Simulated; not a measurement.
# Preparing AlCl3 (C2/m) as a host crystal, part 2 of 2

Aim: the runs on the perfect crystal AlCl3 (C2/m) that a defect calculation needs first.

Plane-wave PAW DFT, PBEsol; single point of the host's primitive cell on a dense mesh (the session's first sound run).

So far: The starting structure; Primitive cell on a dense mesh; Self-consistent run; Defect free supercell relaxed from its symmetric sites.

### Step 5. Defect free supercell relaxed from displaced atoms

This step: plane-wave PAW DFT, PBEsol; relaxation of the defect-free supercell from random displacements, a test of the host's stability.

File pristine.rattled/input.yaml:

```yaml
crystal:
  lattice:
    - [-1.9059097029, 10.2762368521, 6.2958800045]
    - [4.0277509876, 0.0, 6.2994301937]
    - [5.9336606905, 10.2762368521, 0.0035501892]
  atoms:
    - { symbol: Al, position: [0.0833163679, 0.9166836321, 0.0833163679] }
    - { symbol: Al, position: [0.0833163679, 0.9166836321, 0.5833163679] }
    - { symbol: Al, position: [0.5833163679, 0.4166836321, 0.0833163679] }
    - { symbol: Al, position: [0.5833163679, 0.4166836321, 0.5833163679] }
    - { symbol: Al, position: [0.4166836321, 0.5833163679, 0.4166836321] }
    - { symbol: Al, position: [0.4166836321, 0.5833163679, 0.9166836321] }
    - { symbol: Al, position: [0.9166836321, 0.0833163679, 0.4166836321] }
    - { symbol: Al, position: [0.9166836321, 0.0833163679, 0.9166836321] }
    - { symbol: Cl, position: [0.4985605845, 0.2903538788, 0.0014394155] }
    - { symbol: Cl, position: [0.4985605845, 0.2903538788, 0.5014394155] }
    - { symbol: Cl, position: [0.9985605845, 0.7903538788, 0.0014394155] }
    - { symbol: Cl, position: [0.9985605845, 0.7903538788, 0.5014394155] }
    - { symbol: Cl, position: [0.0014394155, 0.2096461212, 0.4985605845] }
    - { symbol: Cl, position: [0.0014394155, 0.2096461212, 0.9985605845] }
    - { symbol: Cl, position: [0.5014394155, 0.7096461212, 0.4985605845] }
    - { symbol: Cl, position: [0.5014394155, 0.7096461212, 0.9985605845] }
    - { symbol: Cl, position: [0.3216512496, 0.8892577723, 0.3580032595] }
    - { symbol: Cl, position: [0.3216512496, 0.8892577723, 0.8580032595] }
    - { symbol: Cl, position: [0.8216512496, 0.3892577723, 0.3580032595] }
    - { symbol: Cl, position: [0.8216512496, 0.3892577723, 0.8580032595] }
    - { symbol: Cl, position: [0.3580032595, 0.4310877186, 0.3216512496] }
    - { symbol: Cl, position: [0.3580032595, 0.4310877186, 0.8216512496] }
    - { symbol: Cl, position: [0.8580032595, 0.9310877186, 0.3216512496] }
    - { symbol: Cl, position: [0.8580032595, 0.9310877186, 0.8216512496] }
    - { symbol: Cl, position: [0.1783487504, 0.6107422277, 0.1419967405] }
    - { symbol: Cl, position: [0.1783487504, 0.6107422277, 0.6419967405] }
    - { symbol: Cl, position: [0.6783487504, 0.1107422277, 0.1419967405] }
    - { symbol: Cl, position: [0.6783487504, 0.1107422277, 0.6419967405] }
    - { symbol: Cl, position: [0.1419967405, 0.0689122814, 0.1783487504] }
    - { symbol: Cl, position: [0.1419967405, 0.0689122814, 0.6783487504] }
    - { symbol: Cl, position: [0.6419967405, 0.5689122814, 0.1783487504] }
    - { symbol: Cl, position: [0.6419967405, 0.5689122814, 0.6783487504] }
basis:
  ecutwfc: 420
  xc_grid: 2
hamiltonian:
  xc: pbesol
kpoints:
  mp_grid: { grid: [1, 1, 1] }
scf:
  occupations: { method: fermi_dirac, width: 0.01 }
  max_iter: 80
output:
  forces: true
relax:
  f_tol: 0.01
  max_steps: 120
  random_displacement: { amplitude: 0.08, seed: 57 }
checkpoint:
  write: "../pristine.rattled.run"
  compress: false
  write_wavefunctions: false
  write_every: 100000
```

Launch:

```bash
$ dft run input.yaml --threads 4 --pin off --max-ram 7536MiB --backend cpu --events-out ev --progress --plain --runs-dir out
```

Numbers of over 12 decimals in the logs are rounded to 6 here.

Output:

```text
[...]
Crystal: 32 atoms, lattice volume = 767.930 Å³
Basis set: ecut = 420 eV, 15041 PW (Γ), exchange–correlation on 180×100×160 points (8 copies of the dense FFT grid, shifted against one another)
Bands: 128, of which v1, the nominal top of the filled ones, is band 96 counted from 1 (95 counted from 0)
Symmetry: 1 space group operations
k-points: 1
[...]
SCF iter   1: F=—  HF=-29703.331610 eV  |F-HF|=—  |Δ(HF+E_count)|=         —  Δρ=3.40e-3  dr2=1.36e-1  ethr=1.77e-3  ⟨swp⟩=9.0  Hψ=684  notcnv=0  defer=11
[...]
SCF iter   6: F=-29703.315470 eV  HF=-29703.315470 eV  |F-HF|=2.74e-7  |Δ(HF+E_count)|=   2.60e-5  Δρ=9.44e-6  dr2=1.27e-6  ethr=1.30e-9  ⟨swp⟩=4.0  Hψ=420  notcnv=0
SCF 1 converged in 6 iterations: F = -29703.315470 eV  dr2 = 1.27e-6
[...]
relax step   1: F+E_penalty+E_count = -29703.31547041 eV  Δ(F+E_penalty+E_count) = +0.000e0 eV  max|allowed force component| = 1.037e0 eV/Å  Δτ_max = 0.0000 Å  (6 SCF iters, dr2 threshold 2.50e-6 eV, accepted)
[...]
relax step   2: F+E_penalty+E_count = -29703.65574451 eV  Δ(F+E_penalty+E_count) = -3.403e-1 eV  max|allowed force component| = 7.413e-1 eV/Å  Δτ_max = 0.1677 Å  (5 SCF iters, dr2 threshold 6.72e-5 eV, accepted)
relax step   3: F+E_penalty+E_count = -29703.95309722 eV  Δ(F+E_penalty+E_count) = -2.974e-1 eV  max|allowed force component| = 2.881e-2 eV/Å  Δτ_max = 0.1269 Å  (5 SCF iters, dr2 threshold 3.43e-5 eV, accepted)
relax step   4: F+E_penalty+E_count = -29703.95310177 eV  Δ(F+E_penalty+E_count) = -4.552e-6 eV  max|allowed force component| = 2.966e-2 eV/Å  Δτ_max = 0.0000 Å  (4 SCF iters, accepted)
SCF iter   1: F=—  HF=-29703.953730 eV  |F-HF|=—  |Δ(HF+E_count)|=         —  Δρ=5.02e-4  dr2=1.20e-3  ethr=9.22e-6  ⟨swp⟩=3.0  Hψ=267  notcnv=0  defer=24
[...]
SCF iter   5: F=-29703.954493 eV  HF=-29703.954493 eV  |F-HF|=1.47e-8  |Δ(HF+E_count)|=   1.83e-7  Δρ=2.03e-6  dr2=5.72e-8  ethr=5.21e-11  ⟨swp⟩=4.0  Hψ=401  notcnv=0
SCF 5 converged in 5 iterations: F = -29703.954493 eV  dr2 = 5.72e-8
relax step   5: F+E_penalty+E_count = -29703.95449322 eV  Δ(F+E_penalty+E_count) = -1.391e-3 eV  max|allowed force component| = 3.044e-3 eV/Å  Δτ_max = 0.0138 Å  (5 SCF iters, accepted)
SCF converged after 5 iterations
Free energy (F): -29703.954493 eV
[...]
Internal energy: -29703.954493 eV  (E = F + TS)
E sigma→0 (E₀):  -29703.954493 eV
Fermi energy:    3.942025 eV
[...]
--- Forces (eV/Å), atoms counted from 1 ---
  atom   1  Al    -0.00048376    -0.00207574    -0.00088507
  atom   2  Al     0.00096396    -0.00167776    -0.00131591
  atom   3  Al    -0.00021096    -0.00137629    -0.00117109
  atom   4  Al    -0.00058577    -0.00220758     0.00136962
  atom   5  Al     0.00129058     0.00104742    -0.00043476
  atom   6  Al    -0.00079806     0.00247274     0.00116658
  atom   7  Al    -0.00022723     0.00176591    -0.00186361
  atom   8  Al    -0.00030134     0.00111299    -0.00089792
  atom   9  Cl    -0.00304365    -0.00038840     0.00106350
  atom  10  Cl    -0.00240291     0.00147986     0.00023913
  atom  11  Cl    -0.00052959    -0.00104195     0.00052110
  atom  12  Cl     0.00049435    -0.00027220    -0.00060793
  atom  13  Cl     0.00032458    -0.00050689     0.00127486
  atom  14  Cl     0.00039868     0.00115658     0.00049726
  atom  15  Cl     0.00142345     0.00040513    -0.00095765
  atom  16  Cl    -0.00004706    -0.00118493    -0.00026819
  atom  17  Cl     0.00132287    -0.00118476    -0.00108470
  atom  18  Cl     0.00117246     0.00097660     0.00025725
  atom  19  Cl     0.00067220    -0.00061040    -0.00154334
  atom  20  Cl     0.00019568     0.00077923     0.00160804
  atom  21  Cl    -0.00114986     0.00036148    -0.00025876
  atom  22  Cl    -0.00037754     0.00002777    -0.00040351
  atom  23  Cl     0.00011320     0.00050787     0.00050759
  atom  24  Cl    -0.00070738    -0.00049294     0.00151860
  atom  25  Cl    -0.00147730     0.00025437    -0.00082582
  atom  26  Cl    -0.00053611    -0.00015573     0.00036355
  atom  27  Cl    -0.00083381     0.00108259     0.00176911
  atom  28  Cl     0.00128235    -0.00051847     0.00056823
  atom  29  Cl     0.00013848     0.00022534    -0.00079398
  atom  30  Cl     0.00092547    -0.00076816     0.00067236
  atom  31  Cl     0.00173513     0.00041401    -0.00094328
  atom  32  Cl     0.00126592     0.00038849     0.00081007
  max |Σ_I F_I| component: 4.87e-5 eV/Å
--- Relaxed structure (5 steps of the walk, 5 accepted, 0 SCFs on fresh bases) ---
  F+E_penalty+E_count = -29703.95449322 eV   max|allowed force component| = 3.044e-3 eV/Å
  atoms:
    - { symbol: Al, position: [0.083295, 0.918464, 0.083227] }
    - { symbol: Al, position: [0.083575, 0.918165, 0.583138] }
    - { symbol: Al, position: [0.583258, 0.418177, 0.083285] }
    - { symbol: Al, position: [0.583424, 0.418159, 0.583300] }
    - { symbol: Al, position: [0.417145, 0.584675, 0.416701] }
    - { symbol: Al, position: [0.416761, 0.584729, 0.916926] }
    - { symbol: Al, position: [0.917091, 0.084811, 0.416707] }
    - { symbol: Al, position: [0.916802, 0.084511, 0.916853] }
    - { symbol: Cl, position: [0.496996, 0.292631, 0.003080] }
    - { symbol: Cl, position: [0.497542, 0.292566, 0.502707] }
    - { symbol: Cl, position: [0.997346, 0.792541, 0.002866] }
    - { symbol: Cl, position: [0.997850, 0.792607, 0.502349] }
    - { symbol: Cl, position: [0.002966, 0.210311, 0.497351] }
    - { symbol: Cl, position: [0.002614, 0.210444, 0.997354] }
    - { symbol: Cl, position: [0.503093, 0.710287, 0.497192] }
    - { symbol: Cl, position: [0.502779, 0.710340, 0.997393] }
    - { symbol: Cl, position: [0.321063, 0.890177, 0.358707] }
    - { symbol: Cl, position: [0.320711, 0.890130, 0.858731] }
    - { symbol: Cl, position: [0.820891, 0.390262, 0.358846] }
    - { symbol: Cl, position: [0.820586, 0.389821, 0.858737] }
    - { symbol: Cl, position: [0.358866, 0.433560, 0.320741] }
    - { symbol: Cl, position: [0.358870, 0.433423, 0.820664] }
    - { symbol: Cl, position: [0.858892, 0.933671, 0.320658] }
    - { symbol: Cl, position: [0.859028, 0.933058, 0.820579] }
    - { symbol: Cl, position: [0.179370, 0.613085, 0.141371] }
    - { symbol: Cl, position: [0.179702, 0.612798, 0.641183] }
    - { symbol: Cl, position: [0.679322, 0.112628, 0.141284] }
    - { symbol: Cl, position: [0.679678, 0.112722, 0.641222] }
    - { symbol: Cl, position: [0.141445, 0.069835, 0.179197] }
    - { symbol: Cl, position: [0.141381, 0.069382, 0.679499] }
    - { symbol: Cl, position: [0.641584, 0.569268, 0.179236] }
    - { symbol: Cl, position: [0.641327, 0.569376, 0.679566] }
```

It took 7 s on 4 threads of AMD EPYC 9R14 (Zen 4), shared host; peak memory 0.84 GiB.

The steps of the relaxation:

| step | energy less that of the first step (eV) | largest force component (eV/Å) |
| --- | --- | --- |
| 1 | 0.0000 | 1.0369 |
| 2 | -0.3403 | 0.7413 |
| 3 | -0.6376 | 0.0288 |
| 4 | -0.6376 | 0.0297 |
| 5 | -0.6390 | 0.0030 |

The atoms that moved most (Å, from the sites as typed, ahead of the random displacement, the mean shift of all atoms taken out):

| atom | dx | dy | dz | length |
| --- | --- | --- | --- | --- |
| Cl9 | 0.016 | -0.001 | -0.006 | 0.017 |
| Cl15 | -0.014 | 0.001 | 0.004 | 0.015 |
| Cl20 | 0.003 | -0.005 | -0.013 | 0.015 |
| Cl11 | 0.014 | 0.000 | -0.004 | 0.014 |
| Cl13 | -0.013 | 0.001 | 0.004 | 0.014 |
| Cl10 | 0.013 | 0.001 | -0.003 | 0.013 |
| Cl32 | 0.005 | 0.004 | -0.012 | 0.013 |
| Cl26 | -0.005 | 0.004 | 0.011 | 0.013 |

The relaxed structure:

```xyz
32
Lattice="-1.9059 10.2762 6.2959 4.0278 0.0000 6.2994 5.9337 10.2762 0.0036" Properties=species:S:1:pos:R:3 pbc="T T T"
Al    4.0344    1.7112    6.3105
Al    6.9990    6.8513    6.3122
Al    1.0669    6.8496    6.3067
Al    4.0334   11.9895    6.3094
Al    4.0324    8.5688    6.3109
Al    7.0016   13.7053    6.3106
Al    1.0663   13.7064    6.3096
Al    4.0333   18.8431    6.3077
Cl    0.2497    5.1389    4.9724
Cl    3.2130   10.2788    4.9772
Cl    1.3083   10.2784   11.2717
Cl    4.2714   15.4164   11.2771
Cl    3.7925    5.1414    1.3453
Cl    6.7606   10.2759    1.3457
Cl    4.8522   10.2792    7.6436
Cl    7.8210   15.4161    7.6437
Cl    5.1019    6.9855    7.6303
Cl    8.0694   12.1202    7.6295
Cl    2.1366   12.1233    7.6279
Cl    5.1016   17.2571    7.6250
Cl    2.9655    6.9838    4.9917
Cl    5.9313   12.1212    4.9926
Cl    4.0263   12.1213   11.2902
Cl    6.9899   17.2600   11.2890
Cl    2.9663    3.2960    4.9919
Cl    5.9303    8.4356    4.9939
Cl   -0.0028    8.4327    4.9869
Cl    2.9634   13.5739    4.9915
Cl    1.0750    3.2950    1.3311
Cl    4.0419    8.4356    1.3296
Cl    2.1336    8.4349    7.6260
Cl    5.1033   13.5738    7.6269
```

The relaxation ends 20 meV an atom lower than the displaced start, with a largest force component of 0.0030 eV/Å.

### Step 6. Outcome

```yaml
supercell_relaxed_in_its_symmetry_less_the_displaced_and_relaxed_one: 0.000 eV
energy_an_atom_at_the_zone_centre_alone_less_that_on_the_dense_mesh: 0.035 eV
```

Step 4: First to last step the energy falls by 0.010 eV; the largest move, 0.013 Å, is that of Cl16 and 7 other atoms alike. Step 5: The energy fell by 0.639 eV from the randomly displaced start; against the sites as typed, Cl9 ends farthest off, by 0.02 Å, once the mean shift is taken out. The displaced cell ends within 0.01 eV of the symmetric one relaxed in its symmetry, so no lower structure shows in this supercell. All at zero temperature.

[Logs are printed without paths, hosts, clocks, repeated set-up lines and the standing remarks that a program may print on its own settings, such as how far it seeks lower states.]

[Hosts, paths, dates, database ids (printed as entryN), source tags and the programs' standing remarks are cut or masked in the printed files.]

[Runs of the host that timed out are not shown.]

[For some hosts the program warned that the k-mesh of the response run may be too coarse for force constants and the static dielectric constant; such warnings are not always shown.]
